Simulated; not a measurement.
# ZnS (F-43m): the host for defect calculations

Aim: the runs on the perfect crystal ZnS (F-43m) that a defect calculation needs first.

Calculated with an electronic-structure code; plane-wave PAW DFT, r2SCAN; relaxation of the host's cell and atoms; PAW set soft_1, in the first sound run; inputs show where later runs differ.

### 1. The starting structure

Symmetry: F-43m, No. 216, cubic system. Conventional cell: a = 5.387 Å, b = 5.387 Å, c = 5.387 Å, α = 90.00°, β = 90.00°, γ = 90.00°. Zn has 4 S at 2.33 Å nearest. S has 4 Zn at 2.33 Å nearest. Farther neighbours and most contacts between anions are not listed.

### 2. Host cell relaxation

Lattice and positions are set free, within the symmetry that the program keeps.

The input, cell/input.yaml:

```yaml
crystal:
  lattice:
    - [0.0, 2.6936829, 2.6936829]
    - [2.6936829, 0.0, 2.6936829]
    - [2.6936829, 2.6936829, 0.0]
  atoms:
    - { symbol: Zn, position: [0.0, 0.0, 0.0] }
    - { symbol: S, position: [0.75, 0.75, 0.75] }
basis:
  ecutwfc: 500
  xc_grid: 2
hamiltonian:
  xc: r2scan
  pseudopotentials: { kind: paw, paw: { folder: soft_1 } }
kpoints:
  mp_grid: { grid: [9, 9, 9] }
scf:
  occupations: { method: fixed }
  max_iter: 100
relax:
  f_tol: 0.005
  max_steps: 60
  cell: {}
output:
  forces: true
  stress: true
checkpoint:
  write: "../cell.run"
  compress: false
  write_wavefunctions: false
  write_every: 100000
```

The run is started by

```sh
$ dft run input.yaml --threads 32 --pin off --max-ram 84787MiB --backend cuda --events-out ev --progress --plain --runs-dir out --max-vram 78GiB
```

Numbers of over 12 decimals in the logs are rounded to 6 here.

What it wrote:

```text
[... repeated set-up lines and file paths are left out, and long positions are rounded to six places ...]
Engine: dft, aarch64-unknown-linux-gnu
Pseudopotentials: kind: paw
Pseudopotential: Zn, paw, valence charge 12, recommended cutoff 500 eV (meta_gga), soft_1/Zn.paw
Pseudopotential: S, paw, valence charge 6, recommended cutoff 500 eV (meta_gga), soft_1/S.paw
Functional definition: r2SCAN
  parameter k0 = 0.174
  parameter k1 = 0.065
  parameter a1 = 4.9479
  exchange = r2scan_x(k0 = k0, k1 = k1, a1 = a1)
  correlation = r2scan_c
[...]
Crystal: 2 atoms, lattice volume = 39.090 Å³
Basis set: ecut = 500 eV, 965 PW (Γ), exchange–correlation on 60×60×60 points (8 copies of the dense FFT grid, shifted against one another)
Bands: 13, of which v1, the nominal top of the filled ones, is band 9 counted from 1 (8 counted from 0)
Symmetry: 24 space group operations
Space group: F-43m (ITA 216), of the structure as read, at distance tolerance 3.4e-5 Å
k-points: 35 of 729 (time reversal used)
Non-local potential: Zn, projectors of the file, l = 0: 2, l = 1: 2, l = 2: 3, l = 3: 1
Non-local potential: S, projectors of the file, l = 0: 2, l = 1: 2, l = 2: 1
PAW form: soft (Blöchl's): semilocal exchange-correlation on the pseudo side does not see the compensation charge
PAW frozen core: Zn, regenerated for the run's functional (the file was generated under x = pbe(κ = 0.804, μ = 0.219515), c = pbe(β = 0.066725))
PAW frozen core: S, regenerated for the run's functional (the file was generated under x = pbe(κ = 0.804, μ = 0.219515), c = pbe(β = 0.066725))
PAW one-centre angular grid: Zn, 590 points (default); XC on 160 Gauss nodes
PAW one-centre angular grid: S, 302 points (default); XC on 160 Gauss nodes
Initial density: superposition of atomic densities (chi_scale 0.1, normalization cell, long waves kept (reshape's long-wave potential 0.00 eV rms))
Initial wavefunctions: pseudopotential atomic-orbital guess
[...]
Functional: x = r2scan, c = r2scan; τ floored in thin density (d = 2e-4 eV/Å³)
SCF iter   1: F=—  HF=-4233.503194 eV  |Δ(HF+E_count)|=         —  Δρ=5.35e-2  dr2=5.90e-1  dr2_τ=1.41e-2  Hψ=2714
preconditioner: auto → none  [insulator: Δε(μ)=2.791 eV  Ē_g=13.434 eV  n_scr=14 (ndim 8)  ℏωp=25.2 eV  f_vac=0.000  ε∞_Penn≈4.5]
SCF iter   2: F=—  HF=-4233.459638 eV  |Δ(HF+E_count)|=   4.36e-2  Δρ=1.59e-2  dr2=6.35e-2  dr2_τ=1.45e-3  Hψ=1103
[...]
SCF iter   7: F=-4233.452042 eV  HF=-4233.452042 eV  |Δ(HF+E_count)|=   1.31e-7  Δρ=8.59e-6  dr2=1.42e-8  dr2_τ=6.97e-10  Hψ=1888
SCF 1 converged in 7 iterations: F = -4233.452042 eV  dr2 = 1.42e-8
  greatest PAW one-centre occupation: 0.983 electrons in one spin orbital (limit 2), on the Zn atom at site 0 (counted from 0), in its partial waves of l = 2
relax step   1: F+E_penalty+E_count = -4233.45204195 eV  Δ(F+E_penalty+E_count) = +0.000e0 eV  max|allowed force component| = 1.388e-16 eV/Å  Δτ_max = 0.0000 Å  P = +0.130 GPa  Ω = 39.090 Å³  (7 SCF iters, dr2 threshold 1.00e-7 eV, accepted)
[... the SCF cycles and remarks between the steps are left out from here to the last step ...]
relax step   2: F+E_penalty+E_count = -4233.45205112 eV  Δ(F+E_penalty+E_count) = -9.165e-6 eV  max|allowed force component| = 6.014e-17 eV/Å  Δτ_max = 0.0000 Å  P = +0.053 GPa  Ω = 39.129 Å³  energy of the carried Pulay correction = -1.273e-5 eV  (3 SCF iters, dr2 threshold 4.23e-8 eV, accepted)
relax step   3: F+E_penalty+E_count = -4233.45204682 eV  Δ(F+E_penalty+E_count) = +4.297e-6 eV  max|allowed force component| = 6.303e-17 eV/Å  Δτ_max = 0.0000 Å  P = +0.001 GPa  Ω = 39.155 Å³  energy of the carried Pulay correction = -2.138e-5 eV  (4 SCF iters, dr2 threshold 6.91e-9 eV, accepted)
[...]
iter 1 solved again at ethr=2.76e-7 eV; its pass at ethr=3.10e-3 eV (dr2=4.97e-5 eV) is discarded
SCF iter   1: F=—  HF=-4233.452029 eV  |Δ(HF+E_count)|=         —  Δρ=6.66e-6  dr2=8.84e-9  dr2_τ=6.61e-10  Hψ=4115
eigensolver tolerance schedule: the retry pair's looser diagonalisation over-reported the residual by 5621.27 of it (diagonalisation noise at 1.00 of the residual, at the tolerance the schedule requests for it); [...]
[...]
SCF iter   2: F=—  HF=-4233.452065 eV  |Δ(HF+E_count)|=   3.65e-5  Δρ=1.42e-6  dr2=5.07e-10  dr2_τ=2.32e-10  Hψ=1090
SCF iter   3: F=—  HF=-4233.452065 eV  |Δ(HF+E_count)|=  4.91e-11  Δρ=1.49e-6  dr2=3.52e-10  dr2_τ=1.55e-11  Hψ=768
SCF iter   4: F=—  HF=-4233.452065 eV  |Δ(HF+E_count)|=  6.00e-11  Δρ=5.78e-7  dr2=1.24e-10  dr2_τ=8.77e-12  Hψ=735
SCF iter   5: F=-4233.452065 eV  HF=-4233.452065 eV  |Δ(HF+E_count)|=  5.46e-11  Δρ=1.62e-7  dr2=5.27e-12  dr2_τ=8.46e-13  Hψ=3579
SCF 4 converged in 5 iterations: F = -4233.452065 eV  dr2 = 5.27e-12
relax step   4: F+E_penalty+E_count = -4233.45206508 eV  Δ(F+E_penalty+E_count) = -1.826e-5 eV  max|allowed force component| = 6.939e-17 eV/Å  Δτ_max = 0.0000 Å  P = +0.001 GPa  Ω = 39.155 Å³  stress off target by 1.17e-3 GPa  SCF on the basis re-selected at this cell (its energy is not comparable with the rows above)  (5 SCF iters)
basis re-selected at this cell: Δ(F+E_penalty+E_count) = -1.826e-5 eV, ΔP = +0.001 GPa vs the last step (what re-selecting the basis moved, of the pressure what is left beyond the Pulay correction that the steps carried, after the strain that the cell walked [...]
SCF converged after 5 iterations
Free energy (F): -4233.452065 eV
Harris-Foulkes:  -4233.452065 eV  (|F-HF|=3.64e-12)
Internal energy: -4233.452065 eV  (E = F + TS)
E sigma→0 (E₀):  -4233.452065 eV
Fermi energy:    5.590570 eV
--- Per-component energies (eV) ---
  E_band       = -1.603522
  E_kinetic    = 251.814457
  E_local      = -2269.694405  (includes V_loc(G=0)·N_el)
  E_nonlocal   = 860.787904
  E_hartree    = 867.778651
  E_xc         = -153.912418
  E_vxc        = -140.429735  (∫ρ·V_xc dr)
  E_paw        = -2533.374301  (= ΣΔE_a)
  E_vpaw       = -446.455436  (= ΣTr[D̂ρ^β])
  E_aug_tail   = 0.000068  (compensation charges beyond the density's cutoff)
  E_vtau       = 6.816389  (kinetic-family band-sum trace: ∫τ·v_τ [+ j·A + Jᵃ·Aᵃ] dr)
  E_ewald      = -1256.559637
  E_core_change = -0.292384  (= ΣΔE_core)
  E_smearing   = -0.000000  (= −TS)
  E_closure    = 0.000000  (closes the sum)
  Σ components = -4233.452065   (vs F -4233.452065, Δ=0.00e0)
--- Forces (eV/Å), atoms counted from 1 ---
  atom   1  Zn    -0.00000000     0.00000000     0.00000000
  atom   2  S      0.00000000    -0.00000000    -0.00000000
  max |Σ_I F_I| component: 5.55e-17 eV/Å
--- Stress (GPa, compression-positive) ---
        0.001168      -0.000000      -0.000000
       -0.000000       0.001168      -0.000000
       -0.000000       0.000000       0.001168
  P = ⅓ Tr σ = 0.0012 GPa (0.012 kbar)
--- Band table (eV; the first three rows and the last of 35) ---
  k-point 0: bands = ["-8.1479", "-0.9406", "-0.9406", "-0.9406", [... 5 left out ...] "8.2877", "12.4502", "12.4502", "12.4502"]
  k-point 1: bands = ["-8.0507", "-0.9389", "-0.9227", "-0.9227", [... 5 left out ...] "8.9626", "12.3549", "12.6649", "12.6649"]
  [... further k-points left out ...]
--- Relaxed structure (3 steps of the walk, 3 accepted, 1 SCFs on fresh bases) ---
  F+E_penalty+E_count = -4233.45206508 eV   max|allowed force component| = 6.939e-17 eV/Å   (the final SCF, on the basis selected at the relaxed cell)
  cell:  # Å, volume = 39.1547 Å³
    - [0, 2.695161, 2.695161]
    - [2.695161, 0, 2.695161]
    - [2.695161, 2.695161, 0]
  atoms:
    - { symbol: Zn, position: [0, 0, 0] }
    - { symbol: S, position: [0.75, 0.75, 0.75] }
```

It took 1.7 s on 1 × NVIDIA GB200 with 32 threads of Arm Neoverse V2, shared host; peak memory 1.1 GiB.

Little changed from the start: no atom moved by 0.005 Å and no cell edge by 0.1 %.

This step gave:

* pressure: 0.001168 GPa

### 3. Dielectric tensors of the host

The response to a uniform electric field gives the electronic dielectric tensor.

This step: plane-wave PAW DFPT, PBEsol; dielectric tensors, Born charges and zone-centre modes of the host; PAW set soft_1.

The input, eps/input.yaml:

```yaml
crystal:
  lattice:
    - [0.0, 2.6951612582, 2.6951612582]
    - [2.6951612582, 0.0, 2.6951612582]
    - [2.6951612582, 2.6951612582, 0.0]
  atoms:
    - { symbol: Zn, position: [0.0, 0.0, 0.0] }
    - { symbol: S, position: [0.75, 0.75, 0.75] }
basis:
  ecutwfc: 420
hamiltonian:
  xc: pbesol
  pseudopotentials: { kind: paw, paw: { folder: soft_1 }, xc_functional: pbe }
kpoints:
  mp_grid: { grid: [8, 8, 8] }
scf:
  occupations: { method: fixed }
  max_iter: 100
phonons:
  method: dfpt
  dielectric: true
  rigid_motions: translations
```

What it wrote:

```text
[...]
device memory: the entry about to start is reckoned to put 1.4 GiB on a device that reports 182.5 GiB free (of which the cap on the GPU budget leaves the run 78.0 GiB)
GPU FFT provider: cuFFT
GPU libraries: cuBLAS 13.8.1, cuFFT 12.4.0, cuSOLVER 12.3.2
GPU matrix products: emulated (plane waves: as basis.precision tells), large ones in fixed point in workspaces of 1.00 GiB
Crystal: 2 atoms, lattice volume = 39.155 Å³
Basis set: ecut = 420 eV, 749 PW (Γ), exchange–correlation on 54×54×54 points (8 copies of the dense FFT grid, shifted against one another)
Bands: 13, of which v1, the nominal top of the filled ones, is band 9 counted from 1 (8 counted from 0)
Symmetry: 24 space group operations
k-points: 95 of 512 (irreducible under 4 space group operations, time reversal used)
[...]
GPU buffer pool allocated for 19683 grid points (all kernels)
GPU transforms: local potential and band sums: pruned to the plane-wave sphere, on 25×25×25
[...]
SCF iter   1: F=—  HF=-4167.522020 eV  |Δ(HF+E_count)|=         —  Δρ=3.86e-2  dr2=3.30e-1  Hψ=7356
[...]
SCF iter   9: F=-4167.437280 eV  HF=-4167.437280 eV  |Δ(HF+E_count)|=  9.73e-11  Δρ=1.69e-7  dr2=7.37e-12  Hψ=9703
SCF 1 converged in 9 iterations: F = -4167.437280 eV  dr2 = 7.37e-12
[...]
the response reads at least the filled bands of the reference SCF and the lowest empty band at each k-point, and that SCF's band table does not vouch for those bands. The notice of the band table in this run's record says why
DFPT response loops at Γ: preconditioner auto → none (the input reference at scf.mixing.eps_inf says where Resta's filter doesn't serve); β = 0.50; Broyden in place of MSR1
── the response to a field inside a basis, on 8×8×8 k-points: an SCF that follows is theirs, and a resumed run solves both again ──
Bands: 10, of which v1, the nominal top of the filled ones, is band 9 counted from 1 (8 counted from 0)
k-points: 60 of 512 (irreducible under 6 space group operations, time reversal used)
[...]
Eigensolver: Dense (60 Hₖ)
SCF iter   1: F=—  HF=-4167.438015 eV  |Δ(HF+E_count)|=         —  Δρ=3.20e-4  dr2=1.37e-5
[...]
SCF iter   4: F=-4167.438011 eV  HF=-4167.438011 eV  |Δ(HF+E_count)|=   1.17e-5  Δρ=1.70e-5  dr2=5.57e-8
SCF 1 converged in 4 iterations: F = -4167.438011 eV  dr2 = 5.57e-8
[...]
WARN: field response: ε∞ stands inside a basis, on 8×8×8 points; [...]
SCF converged after 9 iterations
Free energy (F): -4167.437280 eV
[...]
Internal energy: -4167.437280 eV  (E = F + TS)
E sigma→0 (E₀):  -4167.437280 eV
Fermi energy:    5.769627 eV
[...]
--- Band table (eV; the first three rows and the last of 95) ---
[...]
[... further k-points left out ...]
--- Phonons (Γ-DFPT): 2 representative perturbations + reference, on 95 of 512 k-points (Σ response iterations 11) ---
  k mesh reduced under 4 symmetry operations, with k and −k counted as one. Each operation leaves every solved perturbation unchanged. A smaller set is not considered because the run solves the response to a homogeneous field
  ASR residual: 1.305e-4 → 0.000e0 eV/Å²; symmetrization residual: 7.289e-6 eV/Å²
  ASR residual per site (eV/Å²): 1.31e-4 1.16e-4
  Γ frequencies (cm⁻¹): 0.00 0.00 0.00 269.49 269.49 269.49
  ε∞ (high-frequency dielectric tensor):
        6.093818    -0.000000    -0.000000
       -0.000000     6.093818     0.000000
       -0.000000     0.000000     6.093818
  ε⁰ (static dielectric tensor: ions relaxed, cell fixed):
        9.210369    -0.000000     0.000000
       -0.000000     9.210369     0.000000
        0.000000     0.000000     9.210369
  ε⁰ − ε∞ (ionic part):
        3.116551    -0.000000     0.000000
       -0.000000     3.116551     0.000000
        0.000000     0.000000     3.116551
  softest optical mode at Γ: 269.49 cm⁻¹; the repairs (sum rule, projections) moved no ω² at Γ by more than (1.16 cm⁻¹)²
  Born effective charges Z* (e; rows j = field, columns β = displacement):
    site 0:
         1.96829   -0.00000    0.00000
        -0.00000    1.96829    0.00000
         0.00000    0.00000    1.96829
    site 1:
        -1.96829    0.00000   -0.00000
         0.00000   -1.96829   -0.00000
        -0.00000   -0.00000   -1.96829
  Z* charge neutrality: 3.054e-4 e pre-enforcement
  solved inside a basis spanned on kpoints, on 8×8×8 k-points, its susceptibility summed on 12×12×12: ε∞ is read to err by 1.6e-2, Z* by 1.3e-2 e (field_mesh: kpoints solves on kpoints); Z* is corrected for what the basis lacks
  optical modes at Γ without the LO–TO term, one row a degenerate level:
      ω (cm⁻¹)  modes    IR ((D/Å)²/amu)
        269.49      3            12.4650
  optical modes at Γ + LO–TO along q̂ = [1.0000, 0.0000, 0.0000]:
      ω (cm⁻¹)  modes    IR ((D/Å)²/amu)
        269.49      2             8.3100
        331.31      1             4.1550
  optical modes at Γ + LO–TO along q̂ = [0.0000, 1.0000, 0.0000]:
      ω (cm⁻¹)  modes    IR ((D/Å)²/amu)
        269.49      2             8.3100
        331.31      1             4.1550
  optical modes at Γ + LO–TO along q̂ = [0.0000, 0.0000, 1.0000]:
      ω (cm⁻¹)  modes    IR ((D/Å)²/amu)
        269.49      2             8.3100
        331.31      1             4.1550
```

The job ended after 6 s (1 × NVIDIA GB200 with 32 threads; peak memory 1.5 GiB).

Electronic dielectric tensor:

```
6.09 0.00 0.00
0.00 6.09 0.00
0.00 0.00 6.09
```

Static dielectric tensor:

```
9.21 0.00 0.00
0.00 9.21 0.00
0.00 0.00 9.21
```

The electronic dielectric tensor is isotropic, 6.09. The static dielectric tensor is isotropic, 9.21.

### 4. Host on a dense mesh

This step: plane-wave PAW DFT, r2SCAN; single point of the defect-free host, a test of the k-point sampling; PAW set soft_1.

The input, dense/input.yaml:

```yaml
crystal:
  lattice:
    - [0.0, 2.6951612582, 2.6951612582]
    - [2.6951612582, 0.0, 2.6951612582]
    - [2.6951612582, 2.6951612582, 0.0]
  atoms:
    - { symbol: Zn, position: [0.0, 0.0, 0.0] }
    - { symbol: S, position: [0.75, 0.75, 0.75] }
basis:
  ecutwfc: 500
  xc_grid: 2
hamiltonian:
  xc: r2scan
  pseudopotentials: { kind: paw, paw: { folder: soft_1 } }
kpoints:
  mp_grid: { grid: [9, 9, 9] }
scf:
  occupations: { method: fermi_dirac, width: 0.01 }
  max_iter: 100
  lower_state_search: "off"
checkpoint:
  write: "../dense.run"
  compress: false
  write_wavefunctions: false
  write_every: 100000
```

What it wrote:

```text
[...]
GPU FFT provider: cuFFT
GPU libraries: cuBLAS 13.8.1, cuFFT 12.4.0, cuSOLVER 12.3.2
[...]
Crystal: 2 atoms, lattice volume = 39.155 Å³
Basis set: ecut = 500 eV, 965 PW (Γ), exchange–correlation on 60×60×60 points (8 copies of the dense FFT grid, shifted against one another)
Bands: 13, of which v1, the nominal top of the filled ones, is band 9 counted from 1 (8 counted from 0)
Symmetry: 24 space group operations
[...]
k-points: 35 of 729 (time reversal used)
[...]
GPU buffer pool allocated for 27000 grid points (all kernels)
GPU transforms: local potential: pruned to the plane-wave sphere, on 27×27×27; band sums: pruned to the plane-wave sphere, on 30×30×30
[...]
SCF iter   1: F=-4233.257686 eV  HF=-4233.503363 eV  |Δ(HF+E_count)|=         —  Δρ=5.35e-2  dr2=5.90e-1  dr2_τ=1.40e-2  Hψ=3529
[...]
SCF iter   7: F=-4233.452065 eV  HF=-4233.452065 eV  |Δ(HF+E_count)|=   1.43e-7  Δρ=9.14e-6  dr2=1.76e-8  dr2_τ=6.78e-10  Hψ=1238
SCF 1 converged in 7 iterations: F = -4233.452065 eV  dr2 = 1.76e-8
[...]
SCF converged after 7 iterations
Free energy (F): -4233.452065 eV
[...]
Internal energy: -4233.452065 eV  (E = F + TS)
E sigma→0 (E₀):  -4233.452065 eV
Fermi energy:    6.944665 eV
[...]
```

Wall time 0.8 s (1 × NVIDIA GB200 with 32 threads); peak memory 1.1 GiB; 1.9 s of CPU time.

(Continued in part 2 of 2.)

[Logs are printed without paths, hosts, clocks, repeated set-up lines and the standing remarks that a program may print on its own settings, such as how far it seeks lower states.]

[Hosts, paths, dates, database ids (printed as entryN), source tags and the programs' standing remarks are cut or masked in the printed files.]

[Runs of the host that timed out are not shown.]

[For some hosts the program warned that the k-mesh of the response run may be too coarse for force constants and the static dielectric constant; such warnings are not always shown.]
